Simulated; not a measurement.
# I_Cl in SrCl2 (Fm-3m), charge 0, part 2 of 2

How does the lattice of SrCl2 (Fm-3m) respond to I_Cl at charge 0, and which states lie at the filling edge? The model is a cell of 54 host atoms with 1 Cl taken out and 1 I put in.

Plane-wave PAW DFT, PBEsol and HSE06; relaxation and single points of a defect supercell.

So far: Starting point; Relaxing the atoms, PBEsol.

In doubt: a hybrid run on one k-point, which bears on gaps, levels and energies.

### Step 3. Geometry, HSE06

Level of this step: plane-wave PAW DFT, HSE06; relaxation of all atoms of a supercell.

A change of functional changes the forces, most of all where a carrier localises, so the structure is relaxed again under HSE06.

The sampling is now the zone centre alone.

q0.hrelax/input.yaml

```yaml
crystal:
  checkpoint: "../q0.relax.run"
  host: checkpoint
basis:
  ecutwfc: 420
  xc_grid: 2
hamiltonian:
  xc: hse06
kpoints:
  mp_grid: { grid: [1, 1, 1] }
scf:
  occupations: { method: fixed }
  max_iter: 80
output:
  forces: true
  charged_corrections:
    epsilon: 3.02
    static_epsilon: 7.8
    defect_position: [0.625, 0.416667, 0.416667]
relax:
  f_tol: 0.03
  max_steps: 40
  escape_saddle: false
checkpoint:
  read: "../q0.relax.run"
  write: "../q0.hrelax.run"
  compress: false
  write_wavefunctions: true
  write_every: 100000
```

Command:

```bash
$ dft run input.yaml --threads 8 --pin off --max-ram 17899MiB --backend cpu --events-out ev --progress --plain --runs-dir out
```

Numbers of over 12 decimals in the logs are rounded to 6 here.

The program printed:

```text
[...]
Warning: checkpoint.read: hamiltonian.xc differs: saved pbesol, current hse06; the SCF iterates under this deck's functional from the saved state
crystal.checkpoint: the structure is that of <dir>, a `relax` run, at its step 5: its result, under pbesol at a charge of 0 e; 54 atoms read, 0 with a starting moment; this deck's functional is hse06; crystal.structure_sha256 for this input is
exact exchange: scf.exx.singularity resolves to wigner_seitz, which cuts the screened interaction at the faces of the exchange supercell's Wigner-Seitz cell, so that each pair interacts once, at the shortest of its separations (the periodic images that this [...]
[...]
davidson cushion auto → on  (no smearing: the cushion is to keep the highest requested band from converging to the state above it; pin scf.eigensolver.cushion to override)
Crystal: 54 atoms, lattice volume = 1483.219 Å³
Basis set: ecut = 420 eV, 29085 PW (Γ), exchange–correlation on 144×200×200 points (8 copies of the dense FFT grid, shifted against one another)
Bands: 275, of which v1, the nominal top of the filled ones, is band 221 counted from 1 (220 counted from 0)
Symmetry: 1 space group operations
[...]
k-points: 1
[...]
SCF iter   8: F=-109223.849372 eV  HF=-109223.849372 eV  |F-HF|=1.66e-9  |Δ(HF+E_count)|=   1.22e-7  Δρ=8.42e-7  dr2=7.44e-9  ethr=7.79e-11  ⟨swp⟩=4.0  Hψ=825  notcnv=0
SCF 1 converged in 8 iterations: F = -109223.849372 eV  dr2 = 7.44e-9
[...]
Exchange kernel: α = 0.2500, screened, ω = 0.2079 Å⁻¹, Wigner–Seitz truncation, v(0) = 958.3912 eV·Å³, q-mesh 1×1×1, nearest image of the exchange supercell L = 9.77 Å, pair-density grid 36×54×54, without the augmentation charges, whose exchange is taken in [...]
Frozen-core exchange: fock
[...]
SCF iter   6: F=-109303.833114 eV  HF=-109303.833115 eV  |F-HF|=1.15e-6  |Δ(HF+E_count)|=   2.84e-5  Δρ=5.97e-6  dr2=1.36e-6  ethr=1.29e-8  ⟨swp⟩=4.0  Hψ=831  notcnv=0
SCF 2 stopped early in 6 iterations: F = -109303.833114 eV  dr2 = 1.36e-6
  Residual-converged pass: ⟨swp⟩=4.0  Hψ=849  notcnv=0  max |occ|·‖R‖ = 6.0e-6 eV (tolerance 6.7e-6 eV)  dr2=1.39e-6  dr2_onsite=4.10e-8  max |Δocc| = 0.0e0
hybrid outer 1: dexx = +8.950e-2 eV, tail = 4.85e-5 eV
SCF iter   1: F=—  HF=-109303.832814 eV  |F-HF|=—  |Δ(HF+E_count)|=         —  Δρ=1.42e-5  dr2=1.88e-6  ethr=5.49e-8  ⟨swp⟩=8.0  Hψ=717  notcnv=0
[...]
SCF iter   3: F=-109303.832814 eV  HF=-109303.832814 eV  |F-HF|=6.85e-9  |Δ(HF+E_count)|=   2.06e-8  Δρ=1.39e-6  dr2=5.06e-8  ethr=2.99e-11  ⟨swp⟩=5.0  Hψ=728  notcnv=0
SCF 3 converged in 3 iterations: F = -109303.832814 eV  dr2 = 5.06e-8
[...]
hybrid outer 2: dexx = +5.000e-7 eV, tail = 1.10e-7 eV, Δε = 3.54e-3 eV (about 2.11e-4 eV left of the loop's levels), ΔF = 8.39e-4 eV/Å (tail 1.01e-3)
the search or the solves at the SCF's close seem to have found levels that the self-consistency loop had missed (the run counts 2). By its estimate they hold under 1e-12 electrons; where the run keeps them, the occupations were computed again with them
relax step   1: F+E_penalty+E_count = -109303.83281441 eV  Δ(F+E_penalty+E_count) = +0.000e0 eV  max|allowed force component| = 1.562e-2 eV/Å  Δτ_max = 0.0000 Å  (17 SCF iters, accepted)
hybrid SCF converged: 2 outer / 9 inner (+8 warm-up), last move |dexx| = 5.00e-7 eV, tail = 1.10e-7 eV
Stability not checked: this state was not tested for a lower state beside it, because the functional holds exact exchange (a hybrid, or Hartree-Fock), whose exchange loop this test does not read (fock_operator; see scf.lower_state_search)
Free energy (F): -109303.832814 eV
[...]
Internal energy: -109303.832814 eV  (E = F + TS)
E sigma→0 (E₀):  -109303.832814 eV
Fermi energy:    3.170042 eV
[...]
--- Forces (eV/Å), atoms counted from 1 ---
  atom   1  Sr    -0.00813344     0.00484940     0.00338586
  atom   2  Cl    -0.01010107    -0.00084517    -0.00016618
  [... 2 atoms left out ...]
  atom   5  Cl    -0.00734764    -0.00330271     0.00510094
  [... 5 atoms left out ...]
  atom  11  Cl    -0.00516906     0.00436857    -0.00118206
  [... 1 atom left out ...]
  atom  13  Sr     0.00745614    -0.00546970    -0.00038261
  [... 15 atoms left out ...]
  atom  29  Cl     0.00981873     0.00090030     0.00160368
  [... 2 atoms left out ...]
  atom  32  Cl    -0.00463167     0.00034730     0.00158687
  [... 5 atoms left out ...]
  atom  38  Cl    -0.00798340     0.00256076     0.00065290
  [... 1 atom left out ...]
  atom  40  Sr     0.00708257     0.00409045     0.00520148
  [... 1 atom left out ...]
  atom  42  I     -0.01303955    -0.00561157    -0.01107767
  atom  43  Sr    -0.00699205    -0.00842783     0.01016565
  [... 5 atoms left out ...]
  atom  49  Sr    -0.01077142     0.00939136    -0.00963484
  [... 5 atoms left out ...]
  max |Σ_I F_I| component: 2.11e-4 eV/Å
--- Band table (eV) ---
[...]
guard bands above this table: 25 of the run's 275 bands. The solve was not asked for them (output.publish_guard_bands: true or output.eigenvalues: true publishes all)
--- Relaxed structure (1 steps of the walk, 1 accepted, 0 SCFs on fresh bases) ---
  F+E_penalty+E_count = -109303.83281441 eV   max|allowed force component| = 1.562e-2 eV/Å
  atoms:
    - { symbol: Sr, position: [-0.000313, -3.722437736445759e-5, -0.000326] }
    - { symbol: Cl, position: [0.382674, 0.245068, 0.244862] }
    [... 2 atoms left out ...]
    - { symbol: Cl, position: [0.369381, 0.246366, 0.587273] }
    [... 5 atoms left out ...]
    - { symbol: Cl, position: [0.369271, 0.587381, 0.246171] }
    [... 1 atom left out ...]
    - { symbol: Sr, position: [0.019609, 0.328327, 0.328352] }
    [... 15 atoms left out ...]
    - { symbol: Cl, position: [0.878643, 0.247126, 0.247005] }
    [... 2 atoms left out ...]
    - { symbol: Cl, position: [0.879384, 0.246479, 0.587278] }
    [... 5 atoms left out ...]
    - { symbol: Cl, position: [0.879358, 0.587575, 0.246296] }
    [... 1 atom left out ...]
    - { symbol: Sr, position: [0.493995, 0.329068, 0.328914] }
    [... 1 atom left out ...]
    - { symbol: I, position: [0.623012, 0.418558, 0.418028] }
    - { symbol: Sr, position: [0.490175, 0.328729, 0.682644] }
    [... 5 atoms left out ...]
    - { symbol: Sr, position: [0.490091, 0.683105, 0.328479] }
    [... 5 atoms left out ...]
```

It took 64 s on 8 threads of Arm Neoverse V2, shared host; peak memory 3.1 GiB.

No atom moved by 0.005 Å in the relaxation.

The largest force component ends at 0.0156 eV/Å, within the tolerance of 0.03 eV/Å.

### Step 4. Single point on the relaxed structure

Exact exchange opens the gap and lessens the self-interaction that spreads bound carriers; this run is a single point that starts from the saved hybrid relaxation. This run also reports how far each state near the gap is spread.

The sampling is now one point at (¼, ¼, ¼).

q0.hybq/input.yaml

```yaml
crystal:
  checkpoint: "../q0.hrelax.run"
  host: checkpoint
basis:
  ecutwfc: 420
  xc_grid: 2
hamiltonian:
  xc: hse06
kpoints:
  mp_grid: { grid: [1, 1, 1], shift: [0.25, 0.25, 0.25] }
scf:
  occupations: { method: fermi_dirac, width: 0.01 }
  max_iter: 80
output:
  forces: true
  charged_corrections:
    epsilon: 3.02
    static_epsilon: 7.8
    defect_position: [0.625, 0.416667, 0.416667]
  eigenvalues: true
  eigenstates: { localisation: true }
  populations: true
checkpoint:
  read: "../q0.hrelax.run"
  write: "../q0.hybq.run"
  compress: false
  write_wavefunctions: false
  write_every: 100000
```

The program printed:

```text
[...]
Warning: kpoints.mp_grid.shift: disabling space-group detection — at a shift other than 0 and half a step a hybrid functional's run that is held to the crystal's symmetry can end above its lowest state, and by default nothing tells of it, so the full k-mesh [...]
Warning: checkpoint.read: where the exact-exchange loop starts from the saved orbitals it accepts no state on its first cycle, because this run fills its levels by another recipe than the state's run did (scf.occupations, or the total moment that [...]
[...]
Crystal: 54 atoms, lattice volume = 1483.219 Å³
Basis set: ecut = 420 eV, 29085 PW (Γ), exchange–correlation on 144×200×200 points (8 copies of the dense FFT grid, shifted against one another)
Bands: 275, of which v1, the nominal top of the filled ones, is band 221 counted from 1 (220 counted from 0)
Symmetry: 1 space group operations
k-points: 1
[...]
[... 5 atoms left out ...]
  atom  38  Cl    -0.00069858     0.00023180     0.00196104
  [... 1 atom left out ...]
  atom  40  Sr     0.00945753     0.00723496     0.00833737
  [... 1 atom left out ...]
  atom  42  I     -0.02049602    -0.00580140    -0.01151857
  atom  43  Sr    -0.00836740    -0.00872806     0.01076357
  [... 5 atoms left out ...]
  atom  49  Sr    -0.01209932     0.01001590    -0.00998172
  [... 5 atoms left out ...]
  max |Σ_I F_I| component: 1.60e-4 eV/Å
--- Band table (eV) ---
[...]
--- Löwdin populations: 54 sites ---
  site symbol       q [e]
     0     Sr      8.3412
     1     Cl      7.7400
  [... 2 atoms left out ...]
     4     Cl      7.7478
  [... 5 atoms left out ...]
    10     Cl      7.7478
  [... 1 atom left out ...]
    12     Sr      8.3494
  [... 15 atoms left out ...]
    28     Cl      7.7466
  [... 2 atoms left out ...]
    31     Cl      7.7483
  [... 5 atoms left out ...]
    37     Cl      7.7484
  [... 1 atom left out ...]
    39     Sr      8.3497
  [... 1 atom left out ...]
    41      I     17.6568
    42     Sr      8.3491
  [... 5 atoms left out ...]
    48     Sr      8.3491
  [... 5 atoms left out ...]
  spilling = 0.007097 (of n_electrons = 442.000000)
[key lines of the parts left out:]
Free energy (F): -109303.913267 eV
Fermi energy:    6.412394 eV
```

Elapsed: 2.8 min, on 8 threads; peak memory 3.8 GiB.

The column dr2 measures how far the density is from self-consistency, as an energy; F and HF (Harris–Foulkes) agree once it is small.

Under HSE06 at one point at (¼, ¼, ¼) the largest force component on this structure is 0.02 eV/Å.

States next to the filling edge at the first k-point, on the run's own zero (eigenstates.tsv). The participation number counts the atoms that a state is spread over, of 54; bands count from 0.

```tsv
spin	band	energy (eV)	occupation	participation	largest share on	share
both	215	2.381	2.00	25.8	Cl38	0.06
both	216	2.436	2.00	34.6	Cl27	0.04
both	217	2.450	2.00	35.3	Cl14	0.04
both	218	3.141	2.00	2.9	I42	0.55
both	219	3.167	2.00	3.1	I42	0.54
both	220	3.170	2.00	3.1	I42	0.54
both	221	9.649	0.00	52.9	Cl15	0.02
both	222	9.776	0.00	34.5	Sr13	0.08
both	223	9.783	0.00	44.3	Sr40	0.05
both	224	9.828	0.00	37.5	Sr43	0.05
both	225	9.848	0.00	42.9	Sr52	0.05
```

Under HSE06 at one point at (¼, ¼, ¼), the highest filled state is spread over 3 of 54 atoms, and the lowest empty one, 6.48 eV above it, is spread over 53 of 54 atoms.

Valence electrons by atom (Löwdin), nearest atoms first, with the excess over far atoms of the same element, which can also hold differences between inequivalent host sites (the log counts sites from 0):

```tsv
atom	distance from the centre (Å)	electrons	excess
I42	0.03	17.657	-
Sr40	3.14	8.350	0.009
Sr13	3.15	8.349	0.009
Sr43	3.18	8.349	0.009
Sr49	3.19	8.349	0.009
Cl29	3.51	7.747	0.003
Cl32	3.52	7.748	0.005
Cl38	3.53	7.748	0.005
```

### Step 5. Results

```yaml
charge: 0
total_moment: none, the run has no spin polarisation
energy_gained_in_the_first_finished_relaxation_of_this_state_as_set_up: 0.54 eV, from the randomly displaced start
largest_displacement_from_the_ideal_sites_pbesol: 0.19 Å
neighbours_of_i42_pbesol: Sr 3.16, Sr 3.17, Sr 3.17, Sr 3.17, Cl 3.51, Cl 3.52, Cl 3.52, Cl 3.53, Cl 3.54, Cl 3.55 Å
move_of_i42_off_its_site: 0.03 Å
highest_filled_state_at_the_first_k_point: spread over 3 of 54 atoms
lowest_empty_state_at_the_first_k_point: 6.48 eV above it, spread over 53 of 54 atoms
```

**Reading.** At charge 0 the cell relaxes by 0.54 eV from its start (a figure that depends in part on that start) in its first finished relaxation; after the last one (PBEsol) atoms stand up to 0.19 Å from the ideal sites; at the first k-point the highest filled state is spread over 3 of 54 atoms and the lowest empty one lies 6.48 eV above it. The energy fell by 0.536 eV from the randomly displaced start; against the sites as typed, Sr49 ends farthest off, by 0.19 Å, once the mean shift is taken out. The forces under HSE06 were under the tolerance (0.03 eV/Å) from the start, so no atom moved. What this leaves open: one k-point off the zone centre stands for the whole zone; spin–orbit coupling, which can matter with heavy atoms, is left out.

[Logs are printed without paths, hosts, clocks, repeated set-up lines and the standing remarks that a program may print on its own settings, such as how far it seeks lower states.]

[Hosts, paths, dates, database ids (printed as entryN), source tags and the programs' standing remarks are cut or masked in the printed files.]

[A defect's name tells the site on which it was built; relaxed atoms can leave that site.]

[For some hosts the program warned that the k-mesh of the response run may be too coarse for force constants and the static dielectric constant; such warnings are not shown here.]
